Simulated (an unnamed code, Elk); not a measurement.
# TeWSe (model structure): what the settings do to the optical spectrum

Settings are changed, step by step, from a base run on TeWSe (model structure). The cell was made here by substitution or stacking, whether or not such a phase is known. The cell is first relaxed with the unnamed code.

Main program and level: Elk 11.2.3 (patched build); DFT, PBE, all-electron APW+lo, Dirac cores, scalar-relativistic bands, independent-particle optical response without local fields.

This is a report of a sequence of runs, with most program output left out.

## Step 1: Starting point

The cell holds 3 atoms: 1 W, 1 Te and 1 Se. Cell: a = 3.429 Å, b = 3.429 Å, c = 30.708 Å, α = 90.0°, β = 90.0°, γ = 120.0°. The Te of the upper face replaced by Se in a single layer of Te2W. Vacuum lies along c. The height across the vacuum is the one that the program set for its solve, not the one typed.

## Step 2: Relaxation

Spectra hang on bond lengths, so the cell is first brought to its minimum.

This step: DFT, PBE, plane-wave PAW, default files, scalar-relativistic, relaxation (unnamed code).

The input, input.yaml:

```yaml
crystal:
  lattice:
    - [3.4289019093, 2.9e-09, 0.0]
    - [-1.7144509572, 2.9695161591, 0.0]
    - [0.0, 0.0, 19.58657358]
  atoms:
    - { symbol: W, position: [0.6666666667, 0.3333333333, 0.5] }
    - { symbol: Te, position: [0.0, 0.0, 0.41182941] }
    - { symbol: Se, position: [0.0, 0.0, 0.58817059] }
  periodic: [true, true, false]
kpoints:
  mp_grid: { grid: [8, 8, 1] }
scf:
  occupations: { method: fermi_dirac, width: 0.05 }
hamiltonian:
  xc: pbe
output:
  forces: true
  stress: true
relax:
  f_tol: 0.02
  max_steps: 50
  cell: {}
```

The run is started by

```bash
> dft run input.yaml --threads 4 --pin off --max-ram 8192MiB --backend cpu --events-out ev --progress --plain --runs-dir out
```

Wall time 12 s (4 threads of Arm Neoverse V2, shared host); peak memory 0.61 GiB.

With the open boundary the program solves in a cell lengthened to 30.7 Å along the normal; volumes below are of that cell.

Relaxation path:

| step | energy less that of the first step (eV) | largest force component (eV/Å) | volume (Å³) |
| --- | --- | --- | --- |
| 1 | 0.0000 | 3.3019 | 312.67 |
| 2 | 0.1135 | 3.4396 | 314.77 |
| 3 | -0.1990 | 0.5620 | 315.23 |
| 4 | -0.2113 | 0.1511 | 315.93 |
| 5 | -0.2124 | 0.0513 | 313.76 |
| 6 | -0.2125 | 0.0003 | 314.21 |
| 7* | -0.2125 | 0.0004 | 314.21 |

Relaxation steps marked * repeat the geometry before them on a plane-wave basis chosen anew for their cell, so energy and pressure can jump there. Relaxation step 2 was tried and not accepted.

The run keeps the 6 symmetry operations that it works with, so distortions that break them were not tested.

| cell as run | before | after | change |
| --- | --- | --- | --- |
| a (Å) | 3.429 | 3.437 | +0.2 % |
| b (Å) | 3.429 | 3.437 | +0.2 % |

The atoms that moved most (Å, along periodic axes as changes of fractional coordinates times the final cell, across vacuum about the mean position):

| atom | dx | dy | dz | length |
| --- | --- | --- | --- | --- |
| W1 | 0.000 | 0.000 | 0.083 | 0.083 |
| Te2 | 0.000 | 0.000 | -0.063 | 0.063 |
| Se3 | 0.000 | 0.000 | -0.020 | 0.020 |

Final coordinates:

```
W Te Se
1.0
     3.43734    0.00000    0.00000
    -1.71867    2.97682    0.00000
     0.00000    0.00000   30.70784
W Te Se
1 1 1
Direct
  0.66667 0.33333 0.32162
  0.00000 0.00000 0.26064
  0.00000 0.00000 0.37449
```

The relaxation ends with a largest force component of 3.8e-4 eV/Å.

## Step 3: Ground state

First the ground state: is it a metal or has it a gap?

This step: DFT, PBE, all-electron APW+lo, Dirac cores, scalar-relativistic bands, ground state (Elk 11.2.3 (patched build)).

The cell differs from the one that the last finished run ended in (c 30.708 → 19.587 Å).

The input, elk.in:

```
tasks
  0
  120

xctype
  20

nempty
  30

lorbcnd
  .true.

rgkmax
  7.0

swidth
  0.0018375

maxscl
  100

epsengy
  1e-05

sppath
  './'

avec
  6.495623964816 0.000000005468 0.000000000000
  -3.247811987143 5.625375364227 0.000000000000
  0.000000000000 0.000000000000 37.013259786031

atoms
  3
  'W.in'
  1
  0.666666666667 0.333333333333 0.506353324800   0.000 0.000 0.000
  'Te.in'
  1
  0.000000000000 0.000000000000 0.410749162100   0.000 0.000 0.000
  'Se.in'
  1
  0.000000000000 0.000000000000 0.589250837900   0.000 0.000 0.000

ngridk
  19 19 1
```

The run is started by

```bash
> OMP_NUM_THREADS=4 elk
```

Read-outs, printed or worked out from the files:

- total energy: -25393 Ha
- Fermi energy: 0.05812 eV
- DOS at the Fermi level: 1.51e-6 states/eV/cell
- gap on the k-mesh: 1.423 eV
- direct gap on the mesh: 1.423 eV

There is a gap, 1.42 eV on this mesh (points off the mesh can give less), so no carriers' term is needed.

## Step 4: Independent particles

With the density converged, the vertical transitions are summed over the zone.

This step: DFT, PBE, all-electron APW+lo, Dirac cores, scalar-relativistic bands, independent-particle optical response without local fields (Elk 11.2.3 (patched build)).

elk.in, as its differences from that of step 3:

```diff
@@ -1,4 +1,7 @@
 tasks
-  0
-  120
+  121
+
+optcomp
+  1 1
+  3 3
 
@@ -17,9 +20,7 @@
 swidth
-  0.0018375
+  0.0055124
 
-maxscl
-  100
-
-epsengy
-  1e-05
+wplot
+  400 100 0
+  0.0 0.55124
```

The run is started by

```bash
> OMP_NUM_THREADS=4 elk
```

This step gave:

| Quantity | Value |
| --- | --- |
| static polarisability along x | 8.920 Å |
| strongest absorbance peak | 3.528 eV |
| peak absorbance | 19.36 % |

Values under the direct gap are tails of Lorentzian lines. The absorbance of the free sheet, E ∥ x by photon energy; read off at these points:

| photon energy (eV) | absorbance of the free sheet, E ∥ x (%) |
| --- | --- |
| 0.00 | 0 |
| 0.50 | 0.0641 |
| 1.00 | 0.429 |
| 1.50 | 3.54 |
| 2.00 | 8.96 |
| 2.50 | 11.7 |
| 3.00 | 17.3 |
| 3.50 | 19.2 |
| 4.00 | 17.4 |
| 4.50 | 17.7 |
| 4.65 | 17.8 |
| 5.00 | 15.8 |
| 5.50 | 15.7 |
| 5.66 | 17.0 |
| 6.00 | 16.4 |
| 6.50 | 10.1 |
| 7.00 | 10.9 |
| 7.50 | 9.41 |
| 8.00 | 11.1 |
| 8.50 | 11.6 |
| 8.93 | 13.5 |
| 9.00 | 13.3 |
| 9.50 | 13.2 |
| 10.00 | 12.1 |
| 10.50 | 11.9 |
| 11.00 | 9.50 |
| 11.50 | 9.51 |
| 12.00 | 7.89 |
| 12.50 | 7.32 |
| 13.00 | 7.46 |
| 13.50 | 6.44 |
| 14.00 | 5.66 |
| 14.50 | 5.74 |

The most distinct maxima of the absorbance of the free sheet, E ∥ x lie at 3.52 and 8.93 eV, the highest at 3.52 eV. 

## Step 5: RPA with local fields

Local fields let the induced charge screen the field inside the cell, which as a rule lowers ε, most along directions where the density is uneven.

This step: DFT, PBE, all-electron APW+lo, Dirac cores, scalar-relativistic bands, RPA, optical limit (Elk 11.2.3 (patched build)).

elk.in, as its differences from that of step 4:

```diff
@@ -1,3 +1,9 @@
 tasks
-  121
+  320
+
+fxctype
+  1
+
+gmaxrf
+  2.2
```

The run is started by

```bash
> OMP_NUM_THREADS=4 elk
```

The run was cut off at its time limit.

## Step 6: Loss at finite momentum

The inverse dielectric function at finite momentum is what electrons and inelastic X-rays measure.

This step: DFT, PBE, all-electron APW+lo, Dirac cores, scalar-relativistic bands, RPA, finite momentum transfer (Elk 11.2.3 (patched build)).

elk.in, as its differences from that of step 5:

```diff
@@ -9,5 +9,4 @@
 
-optcomp
-  1 1
-  3 3
+vecql
+  0.263157894737 0.000000000000 0.000000000000
 
@@ -30,3 +29,3 @@
   400 100 0
-  0.0 0.55124
+  0.0 1.10248
```

The run is started by

```bash
> OMP_NUM_THREADS=4 elk
```

The run was cut off at its time limit.

## Step 7: Results

```yaml
static_polarisability_along_x: 8.92 Å
strongest_absorbance_peak: 3.53 eV
peak_absorbance: 19.4 %
```

**Reading.** In the base run the highest peak of the absorbance is 19.4 % of normally incident light, at 3.53 eV (E ∥ x, up to 15 eV). Excitons and phonon-assisted transitions are missing, and so are local fields; PBE gaps are as a rule too small, which pulls the onset down and the polarisability up. Spin-orbit coupling is left out although heavy atoms are present. The sum runs over mesh points, so small or evenly spaced maxima can still be ripples of the mesh. In the base run the cell is 19.6 Å high, and the in-plane polarisability is (ε − 1) times that height over 4π; a run in another cell uses its own height. The mesh misses the corner K of the hexagonal zone, so gaps read from it can be too wide where band edges lie there. Besides steps told in other documents, this task had 3 steps that ran out of time; those not told in a step above aren't shown.

[Machine, clock and banner lines and Python warnings are left out of the logs.]

[Logs are printed without paths, hosts, clocks, repeated set-up lines and the standing remarks that a program may print on its own settings, such as how far it seeks lower states.]

[Hosts, paths, dates, database ids (printed as entryN), source tags and the programs' standing remarks are cut or masked in the printed files.]
